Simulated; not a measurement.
# Sensitivity of the G0W0 gap of RbCl (Fm-3m)

A base run on RbCl (Fm-3m), then changed inputs.

Main program and level: unnamed code; G0W0 on PBE, plane waves, PAW; PAW set soft_1.

This is a report of a sequence of runs, with most program output left out.

**1. The structure**

It takes space group Fm-3m (No. 225, cubic). The conventional cell has a = 6.579 Å, b = 6.579 Å, c = 6.579 Å, α = 90.00°, β = 90.00°, γ = 90.00°. Nearest to Rb lie 6 Cl at 3.29 Å. Nearest to Cl lie 6 Rb at 3.29 Å. Farther neighbours and most contacts between anions are not listed.

The cell and positions come from the Crystallography Open Database and are kept as given unless a step says otherwise.

**2. The base run: 4×4×4 mesh, 212 empty bands, screening to 120 eV, PAW set soft_1 files**

Now the one-shot GW correction: screening in the RPA, then the self-energy of the levels asked for. This step takes PAW set soft_1 files.

File input.yaml:

```yaml
crystal:
  lattice:
    - [0.0, 3.2895, 3.2895]
    - [3.2895, 0.0, 3.2895]
    - [3.2895, 3.2895, 0.0]
  atoms:
    - { symbol: Rb, position: [0.0, 0.0, 0.0] }
    - { symbol: Cl, position: [0.5, 0.5, 0.5] }
kpoints:
  mp_grid: { grid: [4, 4, 4] }
hamiltonian:
  xc: pbe
  pseudopotentials: { kind: paw, paw: { folder: soft_1 } }
scf:
  occupations: { method: fixed }
gw:
  n_empty_bands: 212
  ecut_chi: 120
  qp_bands: [v2, c2]
  qp_kpoints: band_edges
  screening: { model: contour_deformation }
```

Run with:

```
$ dft run input.yaml --threads 24 --pin off --max-ram 82944MiB --backend cuda --events-out ev --progress --plain --runs-dir out --devices 1 --max-vram 78GiB
```

Wall time 2.8 s (1 × NVIDIA GB200 (shared by 2 runs) with 24 threads of Arm Neoverse V2, shared host); peak memory 1.2 GiB; 6.2 s of CPU time.

This step gave:

```yaml
bands_summed: 220
rpa_eps_infinity_on_this_mesh_eigenvalues: 2.187, 2.187, 2.187
plane_waves_in_the_screening_matrix: 181
q_points_in_the_mesh: 64
g0w0_gap_on_the_mesh: 7.613 eV
k_of_the_valence_top: 0, 0, 0
k_of_the_conduction_bottom: 0, 0, 0
starting_gap_on_the_mesh: 5.004 eV
z_at_the_valence_top: 0.7983
z_at_the_conduction_bottom: 0.8706
least_direct_g0w0_gap_on_the_computed_points: 7.613 eV
```

The gap on the mesh goes from 5.00 eV to 7.61 eV, a correction of +2.61 eV. Between the two edge states, bare exchange in place of the xc potential would open the gap by 8.05 eV, and correlation takes back 5.44 eV.

**3. Variant: larger pair-density box**

input.yaml, as its differences from that of step 2:

```diff
@@ -16,4 +16,4 @@
 gw:
-  n_empty_bands: 212
-  ecut_chi: 120
+  n_empty_bands: 161
+  ecut_chi: 100
   qp_bands: [v2, c2]
@@ -21 +21,2 @@
   screening: { model: contour_deformation }
+  ecutfock_ratio: 2
```

The job ended after 2.7 s (1 × NVIDIA GB200 (shared by 2 runs) with 24 threads; peak memory 1.1 GiB; 5.5 s of CPU time).

The G0W0 gap on the mesh is 7.556 eV.

Against the base:

| setting | base | variant |
| --- | --- | --- |
| empty bands | 212 | 161 |
| screening cutoff (eV) | 120 | 100 |
| ecutfock ratio | - | 2 |

| quantity | variant | base |
| --- | --- | --- |
| starting gap on the mesh | 5.004 | 5.004 |
| G0W0 gap on the mesh | 7.556 | 7.613 |
| least direct G0W0 gap on the computed points | 7.556 | 7.613 |
| Z at the valence top | 0.800 | 0.798 |
| Z at the conduction bottom | 0.871 | 0.871 |

**4. Variant: all filled levels at the zone centre**

input.yaml, as its differences from that of step 3:

```diff
@@ -18,5 +18,4 @@
   ecut_chi: 100
-  qp_bands: [v2, c2]
-  qp_kpoints: band_edges
+  qp_bands: [lowest, c2]
+  qp_kpoints: [[0, 0, 0]]
   screening: { model: contour_deformation }
-  ecutfock_ratio: 2
```

It took 3 s on 1 × NVIDIA GB200 (shared by 2 runs) with 24 threads; peak memory 1.2 GiB.

Absolute levels on the run's own zero. QP, by row:

| k index | band | KS (eV) | Sigma_x (eV) | Sigma_c (eV) | Vxc (eV) | Z | QP linearised (eV) | QP (eV) | source | doubts |
| --- | --- | --- | --- | --- | --- | --- | --- | --- | --- | --- |
| 0 | 1 | -22.9 | -32.98 | 8.905 | -22.53 | 0.6763 | -24.23 | -24.44 | root | energies_apart |
| 0 | 2 | -10.97 | -27.61 | 7.674 | -18.47 | 1.415 | -13.67 | -12.44 | root | z_outside_unit_interval,energies_apart,sigma_c_rises |
| 0 | 3 | -6.943 | -24.83 | 3.015 | -19.1 | 0.8265 | -9.738 | -9.663 | root |  |
| 0 | 4 | -6.943 | -24.83 | 3.015 | -19.1 | 0.8265 | -9.738 | -9.663 | root |  |
| 0 | 5 | -6.943 | -24.83 | 3.015 | -19.1 | 0.8265 | -9.738 | -9.663 | root |  |
| 0 | 6 | 1.024 | -20.68 | 2.561 | -16.23 | 0.7996 | -0.9138 | -0.8681 | root |  |
| 0 | 7 | 1.024 | -20.68 | 2.561 | -16.23 | 0.7996 | -0.9138 | -0.8681 | root |  |
| 0 | 8 | 1.024 | -20.68 | 2.561 | -16.23 | 0.7996 | -0.9138 | -0.8681 | root |  |
| 0 | 9 | 6.028 | -4.104 | -2.94 | -7.705 | 0.8708 | 6.691 | 6.688 | root |  |
| 0 | 10 | 9.009 | -3.907 | -3.142 | -8.241 | 0.8645 | 10.21 | 10.2 | root |  |

Against the base:

| setting | base | variant |
| --- | --- | --- |
| empty bands | 212 | 161 |
| screening cutoff (eV) | 120 | 100 |
| levels asked | v2 to c2 | lowest to c2 |
| points asked | band edges | [[0, 0, 0]] |

**5. Outcome**

```yaml
base: 7.61 eV, 2.8 s
larger_pair_density_box: 7.56 eV, 2.7 s
all_filled_levels_at_the_zone_centre: direct gap at the listed points 7.56 eV, 3 s
```

In words: Larger pair-density box: the gap moves by −0.06 eV. The variant differs from the base in empty bands, screening cutoff and ecutfock ratio together, so the change can't be laid to one of them. All filled levels at the zone centre: only the listed points were computed; the least direct gap there is 7.56 eV, with empty bands, screening cutoff, levels asked and points asked changed against the base. All runs here use a coarse mesh and modest cutoffs; they test settings and are not final values. The many-body steps are scalar-relativistic: spin-orbit coupling is not in them.

[Paths, hosts, dates, memory and timing lines, banners, echoed tables and standing remarks are left out of the program output.]

[Logs are printed without paths, hosts, clocks, repeated set-up lines and the standing remarks that a program may print on its own settings, such as how far it seeks lower states.]

[Runs of the session that timed out or met a known fault of the program may be left out.]

[Cells called generated may have been cut or substituted from an entry of the Crystallography Open Database or the Materials Project.]

[Hosts, paths, dates, database ids (printed as entryN), source tags and the programs' standing remarks are cut or masked in the printed files.]
